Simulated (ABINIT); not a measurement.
# MgO (P6_3mc): G0W0 with ABINIT, start to end, part 3 of 3

Wanted: ground state, empty states, screening and self-energy for MgO (P6_3mc).

ABINIT 10.8.3; PBEsol and many-body steps on it, plane waves. Known limits of the many-body steps: not at the basis limit; coarse k mesh.

So far. Step 4 (Empty states on the mesh, 3×3×4 mesh, 186 bands): On this mesh the gap is 3.365 eV. Step 5 (Screening, 3×3×4 mesh, 178 bands, screening to 179.6 eV): Local fields lower ε∞ by 7 %. On a Γ-centred mesh this coarse the value itself is usually too large, while a short band sum pulls it down.

**6. Self-energy, 3×3×4 mesh, 178 bands, screening to 179.6 eV**

The self-energy is evaluated for the states that the input lists, and the levels follow from it, in one-shot runs by the linearised quasiparticle equation.

This step: G0W0 on PBEsol, plane waves, norm-conserving pseudopotentials.

Input file run.abi:

```
acell 3*1.0 Angstrom
rprim 
  3.307786986490 0.000000000027 0.000000000000
  -1.653893493269 2.864627560595 0.000000000000
  0.000000000000 0.000000000000 4.982881670000
ntypat 2
znucl 12 8
natom 4
typat 1 1 2 2
xred 
  0.333333333333 0.666666666667 0.002159740000
  0.666666666667 0.333333333333 0.502159740000
  0.333333333333 0.666666666667 0.402440260000
  0.666666666667 0.333333333333 0.902440260000
pp_dirpath "pseudos"
pseudos "Mg.upf, O.upf"
ecut 38
ngkpt 3 3 4
nshiftk 1
shiftk 0 0 0
kptopt 1
chksymbreak 0
istwfk *1
occopt 1
irdwfk 1
optdriver 4
nband 178
gwcalctyp 0
ecutsigx 38
symsigma 1
nkptgw 9
kptgw 
  0.0000000000 0.0000000000 0.0000000000
  0.3333333333 0.0000000000 0.0000000000
  0.3333333333 0.3333333333 0.0000000000
  0.0000000000 0.0000000000 0.2500000000
  0.3333333333 0.0000000000 0.2500000000
  0.3333333333 0.3333333333 0.2500000000
  0.0000000000 0.0000000000 0.5000000000
  0.3333333333 0.0000000000 0.5000000000
  0.3333333333 0.3333333333 0.5000000000
bdgw 
  11 30
  11 30
  11 30
  11 30
  11 30
  11 30
  11 30
  11 30
  11 30
ecuteps 6.6
irdscr 1
ppmodel 1
indata_prefix "in"
outdata_prefix "out"
tmpdata_prefix "tmp"
```

Started as:

```console
$ OMP_NUM_THREADS=1 mpirun -n 4 abinit run.abi > log
```

Numbers of over 12 decimals in the logs are rounded to 6 here.

Output:

```text
.Version 10.8.3 of ABINIT. v10.8.2 released Aug 2026.

 Symmetries : space group P6_3 m c (#186); Bravais hP (primitive hexag.)
[... echo of the input left out ...]
== DATASET  1 ==================================================================
-   mpi_nproc: 4, omp_nthreads: 1 (-1 if OMP is not activated)

--- !DatasetInfo
iteration_state: {dtset: 1, }
dimensions: {natom: 4, nkpt: 9, mband: 178, nsppol: 1, nspinor: 1, nspden: 1, mpw: 3588, }
cutoff_energies: {ecut:  38.0, pawecutdg:  -1.0, }
electrons: {nelect:   3.20000000E+01, charge:   0.00000000E+00, occopt:   1.00000000E+00, tsmear:   1.00000000E-02, }

 SIGMA: Calculation of the GW corrections

 Based on a program developped by R.W. Godby, V. Olevano, G. Onida, and L. Reining.
 Incorporated in ABINIT by V. Olevano, G.-M. Rignanese, and M. Torrent.
.Using double precision arithmetic ; gwpc =  8

[... cell and pseudopotentials left out ...]
--------------------------------------------------------------------------------

 ==== K-mesh for the wavefunctions ====
 Number of points in the irreducible wedge :     9
[... list of points left out ...]
 Together with 12 symmetry operations and time-reversal symmetry
 yields    36 points in the full Brillouin Zone.

 ==== Q-mesh for screening function ====
 Number of points in the irreducible wedge :     9
[... list of points left out ...]
 Together with 12 symmetry operations and time-reversal symmetry
 yields    36 points in the full Brillouin Zone.

 vcoul_init : cutoff-mode = AUXILIARY_FUNCTION
 q-points for optical limit:   1
     1)      0.000010    0.000020    0.000030
 setmesh: FFT mesh size selected  =    32x   32x   54
          total number of points  =        55296

 Number of electrons calculated from density =   32.0000; Expected =   32.0000
 average of density, n =  0.100431
 r_s =    1.3346
 omega_plasma =   30.5696 [eV]

 === KS Band Gaps ===
  >>>> For spin  1
   Minimum direct gap =   3.3649 [eV], located at k-point      :   0.0000  0.0000  0.0000
   Fundamental gap    =   3.3649 [eV], Top of valence bands at :   0.0000  0.0000  0.0000
                                       Bottom of conduction at :   0.0000  0.0000  0.0000
 SIGMA fundamental parameters:
 PLASMON POLE MODEL  1
 number of plane-waves for SigmaX                 3549
 number of plane-waves for SigmaC and W            263
 number of plane-waves for wavefunctions          3549
 number of bands                                   178
 number of independent spin polarizations            1
 number of spinorial components                      1
 number of k-points in IBZ                           9
 number of q-points in IBZ                           9
 number of symmetry operations                      12
 number of k-points in BZ                           36
 number of q-points in BZ                           36
 number of frequencies for dSigma/dE                 9
 frequency step for dSigma/dE [eV]                0.25
 number of omega for Sigma on real axis              0
 max omega for Sigma on real axis  [eV]           0.00
 zcut for avoiding poles [eV]                     0.10

 EPSILON^-1 parameters (SCR file):
 dimension of the eps^-1 matrix on file            263
 dimension of the eps^-1 matrix used               263
 number of plane-waves for wavefunctions          3549
 number of bands                                   178
 number of q-points in IBZ                           9
 number of frequencies                               2
 number of real frequencies                          1
 number of imag frequencies                          1

 matrix elements of self-energy operator (all in [eV])

 Perturbative Calculation

--- !SelfEnergy_ee
iteration_state: {dtset: 1, }
kpoint     : [   0.000,    0.000,    0.000, ]
spin       : 1
KS_gap     :    3.365
QP_gap     :    5.388
Delta_QP_KS:    2.024
data: !SigmaeeData |
     Band     E0 <VxcDFT>   SigX SigC(E0)      Z dSigC/dE  Sig(E)    E-E0       E
       11  -1.057 -15.395 -21.248   3.842   0.789  -0.267 -16.982  -1.587  -2.644
       12   1.470 -18.833 -24.410   3.979   0.790  -0.265 -20.096  -1.262   0.208
       13   1.470 -18.833 -24.410   3.979   0.790  -0.265 -20.096  -1.262   0.208
       14   1.814 -19.089 -24.542   3.927   0.792  -0.263 -20.297  -1.208   0.606
       15   1.814 -19.089 -24.542   3.927   0.792  -0.263 -20.297  -1.208   0.606
       16   2.259 -19.446 -24.496   3.713   0.794  -0.259 -20.508  -1.062   1.196
       17   5.624 -10.881  -6.769  -2.991   0.857  -0.167  -9.920   0.961   6.585
       18  10.677 -10.755  -5.478  -3.761   0.856  -0.168  -9.457   1.298  11.975
       19  12.475 -13.339  -7.495  -3.867   0.825  -0.213 -11.709   1.630  14.105
       20  16.262  -9.534  -3.665  -4.165   0.854  -0.170  -8.078   1.456  17.718
[...]
--- !SelfEnergy_ee
iteration_state: {dtset: 1, }
kpoint     : [   0.333,    0.000,    0.000, ]
spin       : 1
KS_gap     :    6.847
QP_gap     :    9.341
Delta_QP_KS:    2.494
data: !SigmaeeData |
     Band     E0 <VxcDFT>   SigX SigC(E0)      Z dSigC/dE  Sig(E)    E-E0       E
[...]
--- !SelfEnergy_ee
iteration_state: {dtset: 1, }
kpoint     : [   0.333,    0.333,    0.000, ]
spin       : 1
KS_gap     :    9.366
QP_gap     :   12.126
Delta_QP_KS:    2.760
data: !SigmaeeData |
     Band     E0 <VxcDFT>   SigX SigC(E0)      Z dSigC/dE  Sig(E)    E-E0       E
[...]
--- !SelfEnergy_ee
iteration_state: {dtset: 1, }
kpoint     : [   0.000,    0.000,    0.250, ]
spin       : 1
KS_gap     :    4.760
QP_gap     :    7.040
Delta_QP_KS:    2.280
data: !SigmaeeData |
     Band     E0 <VxcDFT>   SigX SigC(E0)      Z dSigC/dE  Sig(E)    E-E0       E
[...]
--- !SelfEnergy_ee
iteration_state: {dtset: 1, }
kpoint     : [   0.333,    0.000,    0.250, ]
spin       : 1
KS_gap     :    6.941
QP_gap     :    9.406
Delta_QP_KS:    2.465
data: !SigmaeeData |
     Band     E0 <VxcDFT>   SigX SigC(E0)      Z dSigC/dE  Sig(E)    E-E0       E
[...]
--- !SelfEnergy_ee
iteration_state: {dtset: 1, }
kpoint     : [   0.333,    0.333,    0.250, ]
spin       : 1
KS_gap     :    8.929
QP_gap     :   11.586
Delta_QP_KS:    2.657
data: !SigmaeeData |
     Band     E0 <VxcDFT>   SigX SigC(E0)      Z dSigC/dE  Sig(E)    E-E0       E
[...]
--- !SelfEnergy_ee
iteration_state: {dtset: 1, }
kpoint     : [   0.000,    0.000,    0.500, ]
spin       : 1
KS_gap     :    6.505
QP_gap     :    9.005
Delta_QP_KS:    2.500
data: !SigmaeeData |
     Band     E0 <VxcDFT>   SigX SigC(E0)      Z dSigC/dE  Sig(E)    E-E0       E
[...]
--- !SelfEnergy_ee
iteration_state: {dtset: 1, }
kpoint     : [   0.333,    0.000,    0.500, ]
spin       : 1
KS_gap     :    7.865
QP_gap     :   10.397
Delta_QP_KS:    2.532
data: !SigmaeeData |
     Band     E0 <VxcDFT>   SigX SigC(E0)      Z dSigC/dE  Sig(E)    E-E0       E
[...]
--- !SelfEnergy_ee
iteration_state: {dtset: 1, }
kpoint     : [   0.333,    0.333,    0.500, ]
spin       : 1
KS_gap     :    8.720
QP_gap     :   11.241
Delta_QP_KS:    2.521
data: !SigmaeeData |
     Band     E0 <VxcDFT>   SigX SigC(E0)      Z dSigC/dE  Sig(E)    E-E0       E
[...]
26  20.855 -11.190  -4.349  -4.741   0.841  -0.190  -9.425   1.765  22.620
       27  22.838 -10.752  -3.868  -4.965   0.828  -0.208  -9.164   1.589  24.427
       28  22.838 -10.752  -3.868  -4.965   0.828  -0.208  -9.164   1.589  24.427
       29  26.196 -11.947  -4.414  -5.418   0.809  -0.236 -10.236   1.711  27.907
       30  26.196 -11.947  -4.414  -5.418   0.809  -0.236 -10.236   1.711  27.907

 New Fermi energy :        1.429740E-01 Ha ,    3.890520E+00 eV

 === QP Band Gaps ===
  >>>> For spin  1
   Minimum direct gap =   5.3884 [eV], located at k-point      :   0.0000  0.0000  0.0000
   Fundamental gap    =   5.3884 [eV], Top of valence bands at :   0.0000  0.0000  0.0000
                                       Bottom of conduction at :   0.0000  0.0000  0.0000

== END DATASET(S) ==============================================================
================================================================================

 -outvars: echo values of variables after computation  --------
           etotal      0.0000000000E+00
            nband         178
             nkpt           9
          spgroup         186
 [... the other variables as echoed above ...]

 Calculation completed.
```

Wall time 5.8 min (4 MPI ranks of Arm Neoverse V2, shared host); peak memory 1.3 GiB.

This step gave:

- G0W0 gap on the mesh: 5.389 eV
- starting gap on the mesh: 3.365 eV
- k of the valence top: 0, 0, 0
- k of the conduction bottom: 0, 0, 0
- Z at the valence top: 0.794
- Z at the conduction bottom: 0.857
- least direct G0W0 gap on the computed points: 5.389 eV

The gap on the mesh goes from 3.36 eV to 5.39 eV, a correction of +2.02 eV.

Limits: finite bands, cutoff and mesh; coarse k mesh. v1 is the top filled band, c1 the lowest empty one. Levels before and after the correction, in eV, zero at the valence-band top of each column:

|  | conduction bottom | valence top |
| --- | --- | --- |
| Kohn-Sham | 3.36 | 0.00 |
| G0W0 | 5.39 | 0.00 |

```csv
,level,energy (eV)
Kohn-Sham,Γ v4,-0.788
Kohn-Sham,Γ v3-v2,-0.445
Kohn-Sham,Γ v1,0.000
Kohn-Sham,Γ c1,3.365
Kohn-Sham,Γ c2,8.419
Kohn-Sham,Γ c3,10.216
Kohn-Sham,Γ c4,14.004
G0W0,Γ v4,-0.988
G0W0,Γ v3-v2,-0.590
G0W0,Γ v1,0.000
G0W0,Γ c1,5.389
G0W0,Γ c2,10.779
G0W0,Γ c3,12.909
G0W0,Γ c4,16.522
```

**7. Where the time went**

Times are wall times on 4 MPI ranks of Arm Neoverse V2, shared host, good to a factor of about two.

```
                          step     time  share  memory (GiB)
                  ground state     17 s    3 %          0.31
bands along the symmetry lines     20 s    4 %          0.36
      empty states on the mesh  1.7 min   19 %           3.0
                     screening     53 s   10 %           1.1
                   self-energy  5.8 min   64 %           1.3
```

**8. Results**

| Quantity | Value |
| --- | --- |
| PBEsol gap | 3.36 eV, direct |
| G0W0 gap on the mesh | 5.39 eV |
| GW settings | 3×3×4 mesh, 178 bands, screening to 179.6 eV, Godby-Needs plasmon pole |
| known limits | not at the basis limit; coarse k mesh |

What this shows: G0W0 moves the gap on the mesh from 3.36 eV to 5.39 eV (+2.02 eV), with Z of 0.79 and 0.86 at the edges. Local fields lower the RPA ε∞ on this mesh from 3.32 to 3.07; a Γ-centred mesh this coarse tends to raise both, most where the direct gap is narrow, while a short band sum lowers them. The dearest step here is «self-energy». Bands and cutoff are finite, so the gap is not at the basis limit. The miss can reach some tenths of an eV and take either sign; the mesh is an error of its own. The 3×3×4 mesh is coarse for this cell, which bears on the long-range parts of exchange and screening.

[Paths, hosts, dates, memory and timing lines, banners, echoed tables and standing remarks are left out of the program output.]

[Logs are printed without paths, hosts, clocks, repeated set-up lines and the standing remarks that a program may print on its own settings, such as how far it seeks lower states.]

[Runs of the session that timed out or met a known fault of the program may be left out.]

[Hosts, paths, dates, database ids (printed as entryN), source tags and the programs' standing remarks are cut or masked in the printed files.]

[G0W0 gaps are taken among the corrected bands and points alone; a level outside them can change the order at an edge.]

[Where the unnamed code stands beside ABINIT at settings called matched, ABINIT's density can come from a denser mesh and the files from another edition; pairs whose starting gaps differed by over 0.03 eV were left out, so agreement reads better than it is.]
